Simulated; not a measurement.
# The (001) face of hcp Hf (6-atom slab): surface electronic structure, part 2 of 3

Wanted: the bands by layer, the work function or ionisation potential, and valence spectra of the (001) face of hcp Hf (6-atom slab). Spin–orbit coupling is left out of the bands unless a step names it.

DFT, PBEsol, plane-wave PAW, scalar-relativistic; PAW set soft_1.

So far, work function, upper face (eV): step 3 (relaxing the atoms) 4.41.

**4. Bands by layer (continued)**

A(k,E), top over k along the path and E. Zero: Fermi level.

Ten even steps from '_' (0.00 eV⁻¹) to '@' (5.48 eV⁻¹), each cell a mean:
```
______----::::----==##@@@@@@%%++------====++------::--..____
..----::....::::::::::==------::..::............::----::::..
**==------::......----::::::----::______..------------++****
------________::----::::--::::--::------..__________::::::--
____::--::--------::..______..::----..______________________
::::----==::==--..______________..::----::..::::::::::::--::
========++++::______________________..::::::::::::::::----==
**::....__....__________________________..............::==**
::==--::..__..______________________....____________::----::
____::......__..__________________......::::....::----::____
______....__..__..______________....__....::--------..______
________....__..__....________....__..__....::::::..________
__________..________..........________......________________
__________..______..____..____..____......__________________
____________..______..........____......____________________
______________..__..________________..______________________
________________..__..______..____..________________________
________________....____________..__________________________
____________________..______....____________________________
______________________......________________________________
____________________________________________________________
____________________________________________________________
```
Columns: k along the path (Å⁻¹) from 0 to 3.10; rows upwards: E (eV) from -7.7 to 1.29.

A(k,E), middle over k along the path and E. Zero: Fermi level.

Ten even steps from '_' (0.00 eV⁻¹) to '@' (4.58 eV⁻¹), each cell a mean:
```
______..------==--==**%%@@%%**==------++++##++====::..______
........::::==--::::==++==++++::::--::--==::::::--==::......
==--==++++==::....++==========++--..::..__........::--======
====--..______::==::............--==....____________::--====
____::--::::--==::--..______..::::::==--::..__________..____
__..----==++==--::______________..--::::--==++++**++++--::__
++**======--::..__________________..::::..............--++**
@@--..........__________________________......::....::++**@@
--##==--::......____________________::::..________..--::++--
____--......__....________________::....::::::::::--::==..__
______--..__..__....__________..::____........::..::==______
______..::..__..__..::______....____..__....==++++--________
________::__..__..____::::::..__..____....--..______________
__________..__..__..__________..____..__::__________________
__________....______..........____..__::____________________
____________::____..________________..______________________
______________..____..______..____....______________________
______________....______....______..________________________
________________....____________..__________________________
__________________....______....____________________________
____________________..::::::..______________________________
____________________________________________________________
```
Columns: k along the path (Å⁻¹) from 0 to 3.10; rows upwards: E (eV) from -7.7 to 1.29.

Peaks of A(k,E) at the labelled points: for each region the eleven nearest the zero at most, each over 6 % of that point's highest, and the highest may be left out; weight and spread sum the levels within three half widths or 0.3 eV, so near peaks share levels. Peaks of the spectral function, the first 40 of 78 rows:

```csv
point,weight on,E (eV),A (1/eV),weight near the peak,rms spread of levels (eV)
K,total,-2.06,7.912,4,0.095
K,total,-1.82,20.59,7,0.128
K,total,-1.76,19.19,7,0.128
K,total,-1.6,9.223,8,0.186
K,total,-1.38,13.58,5,0.175
K,total,-1.14,13.6,4,0.122
K,total,-0.06,13.79,6,0.113
K,total,0.18,22.88,6,0.113
K,total,0.5,13.46,4,0.15
K,top,-2.06,2.349,1.415,0.088
K,top,-1.84,6.566,2.095,0.129
K,top,-1.6,2.835,2.25,0.18
K,top,-1.38,3.189,1.746,0.184
K,top,-1.14,6.422,1.417,0.115
K,top,-0.06,4.061,2.171,0.108
K,top,0.2,9.094,2.171,0.108
K,top,0.5,5.32,1.775,0.149
K,middle,-2.06,3.211,1.168,0.109
K,middle,-1.76,10.11,2.806,0.127
K,middle,-1.62,3.587,3.496,0.187
K,middle,-1.38,7.19,1.508,0.108
K,middle,-0.06,5.661,1.657,0.11
K,middle,0.16,5.337,1.657,0.11
K,middle,0.5,2.816,0.449,0.078
Γ,total,-7.16,6.368,1,0
Γ,total,-6.62,6.446,1,0
Γ,total,-5.78,6.241,1,0
Γ,total,-4.8,6.31,1,0
Γ,total,-4.08,6.544,1,0
Γ,total,-3.76,6.487,1,0
Γ,total,-0.18,12.67,2,0.002
Γ,total,0.46,12.81,2,0.002
Γ,total,0.96,31.79,9,0.086
Γ,total,1.08,21.84,9,0.086
Γ,top,-7.16,1.499,0.233,0
Γ,top,-6.62,2.772,0.432,0
Γ,top,-5.78,2.019,0.323,0
Γ,top,-4.8,2.007,0.317,0
Γ,top,-4.08,2.834,0.438,0
Γ,top,-3.76,1.683,0.255,0
```

The DOS has structure finer than the step of the table below, so its rows give means over 1 eV, whole bins alone (the curve runs from -30.0 to 1.02 eV). Peaks (eV: height): total -11.8: 138; Hf 4f -11.8: 138; Hf 5d -2.5: 4.97, -1.1: 8.69, 0.3: 8.31; Hf 6s -5.0: 1.04, -4.5: 1.41, -3.8: 1.67, -3.1: 1.48; Hf 6p* -1.1: 0.383, 0.3: 0.769.

* holds the states left over by the projection beside any projected weight of its own. DOS against E, zero at the Fermi level; means over each step; values in states/eV/cell:

| E (eV) | total | Hf 4f | Hf 5d | Hf 6s | Hf 6p* | Hf 5p |
| --- | --- | --- | --- | --- | --- | --- |
| -13 | 2.0e-4 | 2.0e-4 | 0 | 0 | 0 | 0 |
| -12 | 75.6 | 75.6 | 0.0602 | 0.00826 | 0.00300 | 0 |
| -11 | 8.36 | 8.35 | 0.00737 | 8.6e-4 | 4.1e-4 | 0 |
| -10 | 0 | 0 | 0 | 0 | 0 | 0 |
| -9 | 0 | 0 | 0 | 0 | 0 | 0 |
| -8 | 0 | 0 | 0 | 4.0e-5 | 0 | 0 |
| -7 | 0.198 | 0 | 0.00165 | 0.194 | 0.00242 | 0 |
| -6 | 0.622 | 0 | 0.0281 | 0.580 | 0.0141 | 0 |
| -5 | 1.08 | 3.3e-4 | 0.166 | 0.885 | 0.0322 | 0 |
| -4 | 2.23 | 0.00137 | 0.939 | 1.23 | 0.0595 | 0 |
| -3 | 4.38 | 0.00444 | 3.16 | 1.12 | 0.0934 | 0 |
| -2 | 4.60 | 0.00571 | 4.08 | 0.401 | 0.110 | 0 |
| -1 | 7.82 | 0.0118 | 7.02 | 0.484 | 0.304 | 0 |
| 0 | 7.06 | 0.0101 | 6.10 | 0.482 | 0.469 | 0 |

This run's widths, added to any smearing of the DOS itself: Gaussian 0.6 eV, Lorentzian 0.1 eV. The intensity by binding energy, zero at the Fermi level; values in % of the maximum within 13 eV:

| binding energy (eV) | 21.2 eV | 60 eV | 1486.7 eV | 2150 eV | 9251.7 eV |
| --- | --- | --- | --- | --- | --- |
| 0 | 41.5 | 7.45 | 0.455 | 0.723 | 4.18 |
| 2 | 54.5 | 8.01 | 0.639 | 1.02 | 6.00 |
| 4 | 13.1 | 1.94 | 0.212 | 0.338 | 3.02 |
| 6 | 0.710 | 0.186 | 0.0706 | 0.0920 | 0.898 |
| 8 | 0.115 | 0.119 | 0.108 | 0.109 | 0.132 |
| 10 | 0.0622 | 0.486 | 0.525 | 0.526 | 0.536 |
| 12 | - | 94.4 | 82.8 | 82.4 | 81.7 |
| 14 | - | 0.352 | 0.323 | 0.323 | 0.325 |
| 16 | - | 0.0913 | 0.0851 | 0.0851 | 0.0888 |
| 18 | - | 0.0425 | 0.0389 | 0.0390 | 0.0429 |
| 20 | - | 0.0252 | 0.0223 | 0.0224 | 0.0270 |
| 22 | - | 0.0174 | 0.0145 | 0.0147 | 0.0208 |
| 24 | - | 0.0139 | 0.0103 | 0.0107 | 0.0205 |
| 26 | - | 0.0143 | 0.00810 | 0.00878 | 0.0299 |
| 28 | - | 0.0315 | 0.00862 | 0.0114 | 0.0991 |

Maxima picked by a test of local sharpness, so broad peaks and shoulders can be missing; peaks within 0.45 eV of a curve's cut are left out. Valence peaks, by row:

```
photon energy (eV)  binding energy (eV)  height (% of the maximum within 13 eV)  main shell  its share (%)
              21.2                 2.35                                   56.19       Hf 5d           99.8
              21.2                 1.05                                     100       Hf 5d          99.76
                60                 11.9                                     100       Hf 4f          99.85
                60                 2.45                                    8.37       Hf 5d           98.8
                60                 1.05                                   15.85       Hf 5d          99.38
              1487                 11.8                                     100       Hf 4f          99.99
              2150                 11.8                                     100       Hf 4f          99.98
              9252                 11.8                                     100       Hf 4f          99.88
              9252                 2.45                                   6.555       Hf 5d          83.49
              9252                    1                                   10.39       Hf 5d          91.87
```

The planar mean, electrostatic potential oscillates, so the rows of the table below give means over windows of 2.52 Å about each position, cut where the curve ends. Its maxima inside the range that stand out by 2 % of the span (Å: eV): 8.3: -1.73, 10.8: -0.489, 13.3: -0.596, 15.8: -0.489, 18.4: -1.73. Its minima: 7.1: -12.0, 9.5: -11.7, 12.0: -11.7, 14.7: -11.7, 17.2: -11.7, 19.5: -12.0.

From the Fermi level. Table of planar mean, electrostatic potential by z; means over each step:

```
z (Å)  planar mean, electrostatic potential (eV)
 1.26                                       4.41
 3.78                                       4.32
 6.30                                      -4.14
 8.82                                      -7.47
11.34                                      -6.63
13.86                                      -6.69
16.38                                      -6.59
18.90                                      -7.46
21.42                                       2.23
23.94                                       4.41
26.46                                       4.41
```

Shapes are the site's partial DOS without matrix elements, which overweights lines from ligand s bands. Table of intensity, Hf L-beta5 by emission energy less the core level's binding energy, zero at the Fermi level; read off at these points:

emission energy less the core level's binding energy (eV), intensity, Hf L-beta5 (% of the unpolarised maximum) and a bar:
```
    -29.0        1.0 
    -28.0        1.0 
    -27.0        1.1 
    -26.0        1.2 
    -25.0        1.3 
    -24.0        1.4 
    -23.0        1.5 
    -22.0        1.6 
    -21.0        1.8 
    -20.0        2.0 
    -19.0        2.3 
    -18.0        2.6 
    -17.0        2.9 #
    -16.0        3.4 #
    -15.0        3.9 #
    -14.0        4.6 #
    -13.0        5.5 #
    -12.0        6.6 ##
    -11.0        7.9 ##
    -10.0        9.7 ###
     -9.0       12.2 ###
     -8.0       16.0 #####
     -7.0       21.8 ######
     -6.0       30.7 #########
     -5.0       44.3 #############
     -4.0       63.0 ###################
     -3.0       83.3 #########################
     -2.0       97.7 #############################
     -1.5      100.0 ##############################
     -1.0       97.9 #############################
      0.0       81.2 ########################
      1.0       58.0 #################
```

The spectra weight each projected shell by its atomic cross section (Dirac–Hartree–Slater) and angular factor, for unpolarised light with the analyser at 60° from the beam. Broadening, on top of any smearing of the DOS itself: a Gaussian of 0.6 eV and a Lorentzian of 0.1 eV plus 0 times the binding energy (full widths), Fermi edge at 300 K. Each atom is damped by exp[−depth/(λ cos θ)], θ = 60° from the normal, λ from the universal curve. Curves are cut 10 eV under the photon energy, above any shell that the free atom's threshold puts out of reach, or at the lower edge of the window: 10.7 eV at 21.2 eV, 30 eV at 60 eV, 30 eV at 1486.7 eV, 30 eV at 2150 eV and 30 eV at 9251.7 eV. A star in tables and legends marks shells that hold the states left over by the projection (0.4 % of the filled ones), a stand-in for orbitals that the files don't project on. Dipole terms alone, which is rough above 3 keV; no background, satellites or final-state effects.

How the area divides among the shells (%):

| shell | 21.2 eV | 60 eV | 1486.7 eV | 2150 eV | 9251.7 eV |
| --- | --- | --- | --- | --- | --- |
| Hf 6s | 0.1 | 0.3 | 0.2 | 0.3 | 5.3 |
| Hf 5p | 0.0 | 2.1 | 0.3 | 0.7 | 7.9 |
| Hf 5d | 99.7 | 29.5 | 2.9 | 4.6 | 18.2 |
| Hf 4f | 0.0 | 68.1 | 96.6 | 94.4 | 68.4 |

The window's lower edge cuts through Hf 5p, so the shares at energies that reach it are artefacts of the cut.

Cross sections used, in Mb an electron:

```csv
shell,21.2 eV,60 eV,1486.7 eV,2150 eV,9251.7 eV
Hf 6s,0.019,0.012,2.0e-4,1.1e-4,7.6e-6
Hf 5p,-,0.58,0.0023,0.0013,6.4e-5
Hf 5d,4.4,0.33,1.0e-3,4.6e-4,7.9e-6
Hf 4f,-,0.17,0.0073,0.0021,6.5e-6
```

Regions along c: top from 15.9 to 23.5 Å, middle from 10.8 to 15.9 Å.

States with weight above 0.08 nearest the zero at K of the zone, within the window kept, -7.2 to 1.3 eV (levels that the program groups as degenerate share a row):

```
E (eV)  weight, total  weight, top  weight, middle
 -1.75           2.00         0.35            1.30
 -1.60           1.00         0.33            0.34
 -1.39           1.00         0.32            0.37
 -1.37           1.00         0.13            0.75
 -1.14           2.00         0.97            0.05
 -0.05           2.00         0.57            0.86
  0.16           2.00         0.61            0.77
  0.20           1.00         0.49            0.01
  0.21           1.00         0.49            0.02
  0.50           2.00         0.79            0.42
```

States with weight above 0.08 nearest the zero at Γ of the zone, within the window kept, -7.2 to 1.3 eV (levels that the program groups as degenerate share a row):

```
E (eV)  weight, total  weight, top  weight, middle
 -3.75           1.00         0.26            0.49
 -0.17           1.00         0.41            0.17
 -0.17           1.00         0.42            0.15
  0.45           1.00         0.17            0.67
  0.45           1.00         0.33            0.34
  0.92           1.00         0.27            0.46
  0.95           2.00         0.82            0.35
  0.96           2.00         0.60            0.80
  1.08           2.00         0.71            0.58
  1.15           2.00         0.75            0.50
```

States with weight above 0.08 nearest the zero at M of the zone, within the window kept, -7.2 to 1.3 eV (levels that the program groups as degenerate share a row):

```
E (eV)  weight, total  weight, top  weight, middle
 -1.84           1.00         0.31            0.38
 -1.48           1.00         0.47            0.07
 -1.15           1.00         0.26            0.49
 -0.98           1.00         0.29            0.43
 -0.97           1.00         0.21            0.58
  0.35           1.00         0.44            0.13
  0.47           1.00         0.42            0.16
  0.87           1.00         0.27            0.46
  1.18           1.00         0.16            0.69
  1.24           1.00         0.45            0.10
```

The largest force component on a free atom is 0.009 eV/Å, so the atoms are at rest for these settings too. At the Fermi level the DOS is 6.68 states/eV a cell, and on the broadened curves Hf 5d holds 86 % of the total there.

Run time: 25 s on 4 threads of Intel Xeon at 2.70GHz, shared host (SCF, states at listed k-points and DOS, PBEsol, Hf, 6 atoms, k-mesh 12×12×1, cutoff 420 eV).

[end of part 2 of 3]

[Logs are printed without paths, hosts, clocks, repeated set-up lines and the standing remarks that a program may print on its own settings, such as how far it seeks lower states.]

[Hosts, paths, dates, database ids (printed as entryN), source tags and the programs' standing remarks are cut or masked in the printed files.]

[Maps of the electrostatic potential energy from the program leave out the sawtooth potential of an applied field or a dipole correction, so their vacuum need not be flat; work functions include it.]
